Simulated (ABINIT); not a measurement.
# PbBrCl (P4/nmm): G0W0 with and without spin-orbit coupling, part 2 of 2

Aim: spinor G0W0 for PbBrCl (P4/nmm) beside the scalar-relativistic result.

ABINIT 10.8.3; PBEsol and many-body steps on it, plane waves. Known limits of the many-body steps: not at the basis limit; screening head approximate; no spin-orbit coupling in some runs; coarse k mesh.

So far. Step 4 (Scalar-relativistic): The gap on the mesh goes from 3.72 eV to 5.46 eV, a correction of +1.74 eV. Step 5 (Empty states on the mesh, 2×2×1 mesh, 288 bands): On this mesh the gap is 2.871 eV.

### Step 7. With spin-orbit coupling

This step: G0W0 on PBEsol with spin-orbit coupling, plane waves, norm-conserving pseudopotentials.

run.abi

```
acell 3*1.0 Angstrom
rprim 
  4.703055000000 0.000000000000 0.000000000000
  0.000000000000 4.703055000000 0.000000000000
  0.000000000000 0.000000000000 7.902407000000
ntypat 3
znucl 82 35 17
natom 6
typat 1 1 2 2 3 3
xred 
  0.500000000000 0.000000000000 0.766938000000
  0.000000000000 0.500000000000 0.233062000000
  0.000000000000 0.500000000000 0.635174000000
  0.500000000000 0.000000000000 0.364826000000
  0.000000000000 0.000000000000 0.000000000000
  0.500000000000 0.500000000000 0.000000000000
pp_dirpath "pseudos"
pseudos "Pb.upf, Br.upf, Cl.upf"
ecut 34
nspinor 2
ngkpt 2 2 1
nshiftk 1
shiftk 0 0 0
kptopt 1
chksymbreak 0
istwfk *1
occopt 1
irdwfk 1
optdriver 4
nband 262
gwcalctyp 0
ecutsigx 34
symsigma 0
nkptgw 3
kptgw 
  0.5000000000 0.5000000000 0.0000000000
  0.0000000000 0.0000000000 0.0000000000
  0.5000000000 0.0000000000 0.0000000000
bdgw 
  89 96
  89 96
  89 96
ecuteps 3.6
irdscr 1
ppmodel 1
indata_prefix "in"
outdata_prefix "out"
tmpdata_prefix "tmp"
```

On the command line:

```bash
$ OMP_NUM_THREADS=1 mpirun -n 8 abinit run.abi > log
```

Numbers of over 12 decimals in the logs are rounded to 6 here.

Output:

```text
.Version 10.8.3 of ABINIT. v10.8.2 released Aug 2026.

 Symmetries : space group P4/n m m (#129); Bravais tP (primitive tetrag.)
[... echo of the input left out ...]
== DATASET  1 ==================================================================
-   mpi_nproc: 8, omp_nthreads: 1 (-1 if OMP is not activated)

--- !DatasetInfo
iteration_state: {dtset: 1, }
dimensions: {natom: 6, nkpt: 3, mband: 262, nsppol: 1, nspinor: 2, nspden: 1, mpw: 11227, }
cutoff_energies: {ecut:  34.0, pawecutdg:  -1.0, }
electrons: {nelect:   9.20000000E+01, charge:   0.00000000E+00, occopt:   1.00000000E+00, tsmear:   1.00000000E-02, }

 SIGMA: Calculation of the GW corrections

 Based on a program developped by R.W. Godby, V. Olevano, G. Onida, and L. Reining.
 Incorporated in ABINIT by V. Olevano, G.-M. Rignanese, and M. Torrent.
.Using double precision arithmetic ; gwpc =  8

[... cell and pseudopotentials left out ...]
--------------------------------------------------------------------------------

 ==== K-mesh for the wavefunctions ====
 Number of points in the irreducible wedge :     3
[... list of points left out ...]
 Together with 16 symmetry operations and time-reversal symmetry
 yields     4 points in the full Brillouin Zone.

 ==== Q-mesh for screening function ====
 Number of points in the irreducible wedge :     3
[... list of points left out ...]
 Together with 16 symmetry operations and time-reversal symmetry
 yields     4 points in the full Brillouin Zone.

 vcoul_init : cutoff-mode = AUXILIARY_FUNCTION
 q-points for optical limit:   1
     1)      0.000010    0.000020    0.000030
 setmesh: FFT mesh size selected  =    48x   48x   80
          total number of points  =       184320

 Number of electrons calculated from density =   92.0000; Expected =   92.0000
[...]
Perturbative Calculation

--- !SelfEnergy_ee
iteration_state: {dtset: 1, }
kpoint     : [   0.500,    0.500,    0.000, ]
spin       : 1
KS_gap     :    3.501
QP_gap     :    5.346
Delta_QP_KS:    1.845
data: !SigmaeeData |
     Band     E0 <VxcDFT>   SigX SigC(E0)      Z dSigC/dE  Sig(E)    E-E0       E
       89   2.715 -14.648 -18.990   3.257   0.789  -0.268 -15.504  -0.856   1.859
       90   2.715 -14.648 -18.990   3.258   0.789  -0.268 -15.503  -0.856   1.859
       91   2.715 -14.648 -18.990   3.257   0.789  -0.268 -15.504  -0.856   1.858
[...]
--- !SelfEnergy_ee
iteration_state: {dtset: 1, }
kpoint     : [   0.000,    0.000,    0.000, ]
spin       : 1
KS_gap     :    3.188
QP_gap     :    5.022
Delta_QP_KS:    1.834
data: !SigmaeeData |
     Band     E0 <VxcDFT>   SigX SigC(E0)      Z dSigC/dE  Sig(E)    E-E0       E
[...]
--- !SelfEnergy_ee
iteration_state: {dtset: 1, }
kpoint     : [   0.500,    0.000,    0.000, ]
spin       : 1
KS_gap     :    3.031
QP_gap     :    4.718
Delta_QP_KS:    1.687
data: !SigmaeeData |
     Band     E0 <VxcDFT>   SigX SigC(E0)      Z dSigC/dE  Sig(E)    E-E0       E
[...]
95   5.606 -12.063  -8.130  -2.742   0.813  -0.229 -11.094   0.969   6.575
       96   5.606 -12.063  -8.130  -2.741   0.813  -0.229 -11.094   0.969   6.575

 New Fermi energy :        1.644471E-01 Ha ,    4.474833E+00 eV

 === QP Band Gaps ===
  >>>> For spin  1
   Minimum direct gap =   4.7181 [eV], located at k-point      :   0.5000  0.0000  0.0000
   Fundamental gap    =   4.6345 [eV], Top of valence bands at :   0.5000  0.5000  0.0000
                                       Bottom of conduction at :   0.0000  0.0000  0.0000

== END DATASET(S) ==============================================================
================================================================================

 -outvars: echo values of variables after computation  --------
           etotal      0.0000000000E+00
            nband         262
             nkpt           3
          spgroup         129
 [... the other variables as echoed above ...]

 Calculation completed.
```

Elapsed: 66 s, on 8 MPI ranks of Arm Neoverse V1, shared host; peak memory 4.4 GiB.

This step gave:

```
G0W0 gap on the points computed              : 4.634 eV
starting gap on the mesh                     : 2.871 eV
k of the valence top                         : 0.5, 0.5, 0
k of the conduction bottom                   : 0, 0, 0
Z at the valence top                         : 0.789
Z at the conduction bottom                   : 0.812
least direct G0W0 gap on the computed points : 4.717 eV
```

Against G0W0 in ABINIT (2×2×1 mesh, 131 bands, screening to 98 eV, Godby-Needs plasmon pole), the gap moves by −0.827 eV.

### Step 8. The runs together

Times are wall times on 8 MPI ranks of Arm Neoverse V1, shared host, good to a factor of about two. A run's time includes the screening step that it read.

```tsv
run	mesh	bands	screening cutoff (eV)	DFT gap (eV)	gap on the mesh (eV)	direct (eV)	ε∞ used	time
scalar-relativistic	2×2×1	131	98	3.723	5.461	5.461	5.77	23 s
with spin-orbit coupling	2×2×1	262	98	2.871	4.634	4.717	6.36	2.3 min
```

### Step 9. Summary of results

| Item | Value |
| --- | --- |
| scalar-relativistic | 5.461 eV |
| with spin-orbit coupling | 4.634 eV |
| known limits | not at the basis limit; screening head approximate; no spin-orbit coupling in some runs; coarse k mesh |

What this shows: With spin-orbit coupling: −0.827 eV against scalar-relativistic, −0.853 eV of it in the start. Bands and cutoff are finite, so the gap is not at the basis limit. The miss can reach some tenths of an eV and take either sign; the mesh is an error of its own. The 2×2×1 mesh is coarse for this cell, which bears on the long-range parts of exchange and screening. Where an edge is built on 6p states of lead, bismuth or thallium, scalar-relativistic gaps usually stand too wide, by a few tenths to over one eV. The long-wavelength limit of the screening leaves out the non-local commutator, which shifts ε∞.

[Paths, hosts, dates, memory and timing lines, banners, echoed tables and standing remarks are left out of the program output.]

[Logs are printed without paths, hosts, clocks, repeated set-up lines and the standing remarks that a program may print on its own settings, such as how far it seeks lower states.]

[Runs of the session that timed out or met a known fault of the program may be left out.]

[Hosts, paths, dates, database ids (printed as entryN), source tags and the programs' standing remarks are cut or masked in the printed files.]

[G0W0 gaps are taken among the corrected bands and points alone; a level outside them can change the order at an edge.]

[Where the unnamed code stands beside ABINIT at settings called matched, ABINIT's density can come from a denser mesh and the files from another edition; pairs whose starting gaps differed by over 0.03 eV were left out, so agreement reads better than it is.]
